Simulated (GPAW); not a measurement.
# Near-edge structure at the Li K edge of LiPd (P-6m2), part 3 of 3

What does one-electron theory with a core hole give for the Li K edge of LiPd (P-6m2)?

GPAW 26.7.0; X-ray absorption from dipole matrix elements to empty bands, plane-wave PAW LDA.

So far. Step 5 (Spectrum with XCH, Li atom 2): The total-energy difference is 56.34 eV. One term is added: -3.34 eV, since the hole is spin-paired here and a spin-polarised one costs that much less in the free atom (computed apart). The photon energy is then 53.00 eV. The tabulated edge of the element is 54.7 eV. The functional leaves an error in such absolute values: in the free atom LDA prices this hole 1.0 eV below PBE (computed apart), and PBE is itself good to a few eV.

**8. Spectrum with XCH, Li atom 2**

A smaller cell brings the holes closer; here they are 4.8 Å apart.

Changed against the first core-hole run: supercell atoms from 24 to 12; the field's mesh follows (3×3×3 to 4×4×2).

The input, xas.py:

```python
import numpy as np
from ase import Atoms
from ase.parallel import parprint, paropen
from gpaw import GPAW, PW, FermiDirac, Mixer, MixerDif, setup_paths
from gpaw.test import gen
setup_paths.insert(0, '.')
gen('Li', name='fch1s', xcname='LDA', corehole=(1, 0, 1), write_xml=True)
from gpaw.mpi import world
world.barrier()

atoms = Atoms('Pd6Li6',
    cell=[[4.15095, 2.3965521, 0],
     [4.15095, -2.3965521, 0],
     [0, 0, -8.2612]],
    scaled_positions=[[0.33333333, 0.66666667, 0.75],
     [0.33333333, 0.66666667, 0.25],
     [0.66666667, 0, 0.75],
     [0.66666667, 0, 0.25],
     [0, 0.33333333, 0.75],
     [0, 0.33333333, 0.25],
     [0, 0, 0],
     [0, 0, 0.5],
     [0.33333333, 0.33333333, 0],
     [0.33333333, 0.33333333, 0.5],
     [0.66666667, 0.66666667, 0],
     [0.66666667, 0.66666667, 0.5]],
    pbc=True)
atoms.calc = calc = GPAW(legacy_gpaw=True, mode=PW(500), xc='LDA', setups={6: 'fch1s'},
    kpts={'size': (4, 4, 2), 'gamma': True}, occupations=FermiDirac(0.1),
    charge=-1, mixer=Mixer(0.1, 5, 50), maxiter=150,
    convergence={'density': 0.0001}, txt='scf.txt')
energy = atoms.get_potential_energy() + calc.get_reference_energy()
ef = calc.get_fermi_level()
out = dict(energy=energy, fermi=ef, forces=atoms.get_forces().tolist())
parprint(f'all-electron energy {energy:.4f} eV, Fermi level {ef:.4f} eV')
ev = np.array([[calc.get_eigenvalues(k, s) for k in range(len(calc.get_ibz_k_points()))] for s in range(calc.get_number_of_spins())])
out['homo'], out['lumo'], out['counts'] = ev[ev < ef].max(), ev[ev > ef].min(), sorted(set((ev < ef).sum((0, 2)).tolist()))
out['filled'] = (ev[:, 0] < ef).sum(1).tolist()

from ase.units import Ha
from gpaw.xas import dipole_matrix_elements
nb = int(calc.get_number_of_electrons() / 2) + 131
top, nb = nb, nb + 8 + nb // 12
nscf = calc.fixed_density(kpts={'size': (5, 5, 3), 'gamma': True}, nbands=nb,
    convergence={'bands': top, 'eigenstates': 1e-5}, maxiter=60, txt='nscf.txt')
cell = atoms.cell.array
ops = [cell.T @ U.T @ np.linalg.inv(cell.T) for U in nscf.wfs.kd.symmetry.op_scc]
E = np.arange(-6, 34, 0.1)
fwhm = np.interp(E, [4, 25], [0.9, 3.5])
Y, X, zero, highest = 0, 0, 1e9, 1e9
for spin in range(nscf.get_number_of_spins()):
    wfs = nscf.wfs
    A = dipole_matrix_elements(wfs.setups[6])
    eps = np.zeros((wfs.kd.nibzkpts, nb))
    d = np.zeros((3, A.shape[1], wfs.kd.nibzkpts, nb), complex)
    for kpt in wfs.kpt_u:
        if kpt.s == spin and 6 in kpt.P_ani:
            eps[kpt.k] = kpt.eps_n * Ha
            d[:, :, kpt.k] = (kpt.weight * wfs.nspins / 2) ** 0.5 * np.inner(A, kpt.P_ani[6])
    world.sum(eps)
    world.sum(d)
    T = np.einsum('amkn,bmkn->abkn', d, d.conj()).real
    T = sum(np.einsum('ai,ijkn,bj->abkn', R, T, R) for R in ops) / len(ops)
    empty = eps > ef
    zero, highest = min(zero, eps[empty].min()), min(highest, eps[:, top - 1].min())
    lines = [(eps, T, empty)] if spin == 0 else lines + [(eps, T, empty)]
for eps, T, empty in lines:
    f = np.einsum('aakn->akn', T).reshape(3, -1)
    x = eps.ravel() - zero
    w = np.interp(x, E, fwhm) / 2.35482
    g = np.exp(-0.5 * ((E[:, None] - x) / w) ** 2) / (w * (2 * np.pi) ** 0.5)
    Y = Y + (f * empty.ravel()) @ g.T
    X = X + (f * ~empty.ravel()) @ g.T
out.update(E=E.round(2).tolist(), xas=Y.tolist(), xes=X.tolist(), zero=zero, valid=highest - zero, nk=len(eps), nb=nb)
for i in range(0, len(E), 10):
    parprint(f'{E[i]:7.2f}', *(f'{v:10.3e}' for v in Y[:, i]))
import json
with paropen('out.json', 'w') as f:
    json.dump(out, f)
```

Started as:

```bash
$ OMP_NUM_THREADS=1 mpirun -n 4 gpaw python xas.py
```

Numbers of over 12 decimals in the logs are rounded to 6 here.

The program printed:

```text
Input parameters:
  charge: -1
  convergence: {density: 0.0001}
  kpts: {gamma: True,
         size: (4, 4, 2)}
  maxiter: 150
  mixer: {backend: pulay,
          beta: 0.1,
          method: separate,
          nmaxold: 5,
          weight: 50}
  mode: {ecut: 500.0,
         name: pw}
  occupations: {fixmagmom: False,
                name: fermi-dirac,
                width: 0.1}
  setups: {6: fch1s}

Initialize ...

[...]
*p    :     0.626952
*d    :     0.000000
--------------------------------

Diagonalizing with gridspacing h=0.050

state   all-electron     PAW
-------------------------------
2s:      -0.451969    -0.451984
2p:      -0.373048    -0.373160
*d:                   -0.093511
*f:                   -0.020693
-------------------------------
all-electron energy -823778.1844 eV, Fermi level 5.8490 eV
[...]
32.00  1.843e-03  1.843e-03  1.707e-03
  33.00  1.734e-03  1.734e-03  1.399e-03
[key lines of the parts left out:]
Converged after 19 iterations.
Dipole moment: (-0.000000, 0.000000, 0.000000) |e|*Ang
Free energy:    -59.562825
Fermi level: 5.84905
```

Elapsed: 82 s, on 4 MPI ranks of Arm Neoverse V1, shared host; peak memory 0.33 GiB.

```tsv
E (eV)	first run	this run
-2.0	0.00	0.00
-1.0	0.00	0.00
0.0	0.45	0.45
1.0	1.65	1.50
2.0	0.83	1.02
3.0	0.87	0.54
4.0	0.61	0.73
5.0	0.55	0.53
6.0	1.31	1.18
7.0	1.37	1.66
8.0	1.36	1.53
9.0	1.22	1.07
10.0	1.55	1.40
11.0	1.80	1.56
12.0	1.33	1.30
13.0	0.87	1.18
14.0	0.71	0.84
15.0	0.75	0.61
16.0	0.68	0.64
17.0	0.63	0.71
18.0	0.66	0.69
19.0	0.64	0.61
20.0	0.59	0.54
21.0	0.54	0.51
22.0	0.51	0.49
23.0	0.48	0.47
24.0	0.46	0.46
25.0	0.46	0.47
26.0	0.48	0.49
27.0	0.50	0.51
28.0	0.53	0.53
29.0	0.57	0.57
30.0	0.61	0.62
31.0	0.63	0.65
32.0	0.62	0.63
```

The scaled spectrum changes by 16 % r.m.s. Another feature, at 7.3 eV (1.68), becomes the highest below 16 eV; the one at 10.7 eV (1.83) is now at 10.7 eV (1.60).

The photon energy of the zero moves by -0.06 eV.

**9. With and without the hole**

Both curves are counted from their own zero, so only the shift of weight within the empty states shows.

```tsv
E (eV)	no hole	XCH
-2.0	0.00	0.00
-1.0	0.00	0.00
0.0	0.10	0.45
1.0	0.78	1.65
2.0	0.66	0.83
3.0	0.68	0.87
4.0	0.62	0.61
5.0	0.29	0.55
6.0	0.65	1.31
7.0	0.79	1.37
8.0	0.88	1.36
9.0	0.96	1.22
10.0	0.86	1.55
11.0	1.42	1.80
12.0	1.88	1.33
13.0	1.71	0.87
14.0	1.49	0.71
15.0	1.33	0.75
16.0	1.21	0.68
17.0	1.09	0.63
18.0	1.01	0.66
19.0	1.00	0.64
20.0	0.97	0.59
21.0	0.87	0.54
22.0	0.77	0.51
23.0	0.69	0.48
24.0	0.62	0.46
25.0	0.54	0.46
26.0	0.51	0.48
27.0	0.52	0.50
28.0	0.53	0.53
29.0	0.53	0.57
30.0	0.55	0.61
31.0	0.59	0.63
32.0	0.61	0.62
```

With each curve scaled to its own mean, the area from −2 to 6 eV with the hole is 5.5 against 3.5, and the centre of weight from −1 to 20 eV moves by -2.2 eV: the hole pulls the absorber's empty states down.

**10. Results**

```yaml
absorber_and_edge: Li K, atom 2 of the ground-state input (counted from 1)
surroundings: 6 Pd at 2.61 Å and 6 Li at 2.77 Å (anticuboctahedral, as in hcp, site symmetry -6m2)
highest_intensity_below_16_ev: 10.7 eV above the zero, height 1.83
photon_energy_of_the_zero_with_the_added_terms: 53.0 eV (raw 56.3 eV; LDA puts this hole about 1 eV below PBE, itself good to a few eV)
```

**Reading.** The Li K edge of atom 2, with 6 Pd at 2.61 Å and 6 Li at 2.77 Å (anticuboctahedral, as in hcp, site symmetry -6m2), has its highest intensity of the first 16 eV at 10.7 eV above the zero, near 64 eV in photon energy (LDA puts this hole about 1 eV below PBE, itself good to a few eV), 1.8 times the mean level of the first 20 eV (Gaussian full width 0.9 eV up to 4 eV, rising linearly to 3.5 eV at 25 eV). With each curve scaled to its own mean, the area from −2 to 6 eV with the hole is 5.5 against 3.5, and the centre of weight from −1 to 20 eV moves by -2.2 eV: the hole pulls the absorber's empty states down. Changing the core hole to FCH alters the shape by 4 % r.m.s., so the result is insensitive to this choice. Changing the supercell atoms from 24 to 12 alters the shape by 16 % r.m.s., a modest effect on the whole, though the highest intensity moves to 7.3 eV. At the Li K edge of atom 2 polarisation matters most near 0.9 eV, where the curves differ by 1.0 on this scale. The mesh is coarse (0.30 Å⁻¹ between points), so small maxima may be mesh ripples. The structure is a published determination, not relaxed.

[Banner, clock and machine lines of the logs are left out without a mark of their own.]

[Logs are printed without paths, hosts, clocks, repeated set-up lines and the standing remarks that a program may print on its own settings, such as how far it seeks lower states.]

[Hosts, paths, dates, database ids (printed as entryN), source tags and the programs' standing remarks are cut or masked in the printed files.]

[Lists of maxima count a maximum above −3 eV only where it reaches 4 % of the highest in the window and stands out from its surroundings by 2 % of it (1.5 % where it reaches 55 %); shoulders and weaker maxima are passed over, and of the rest the first, up to two pre-edge ones and the few strongest are named.]
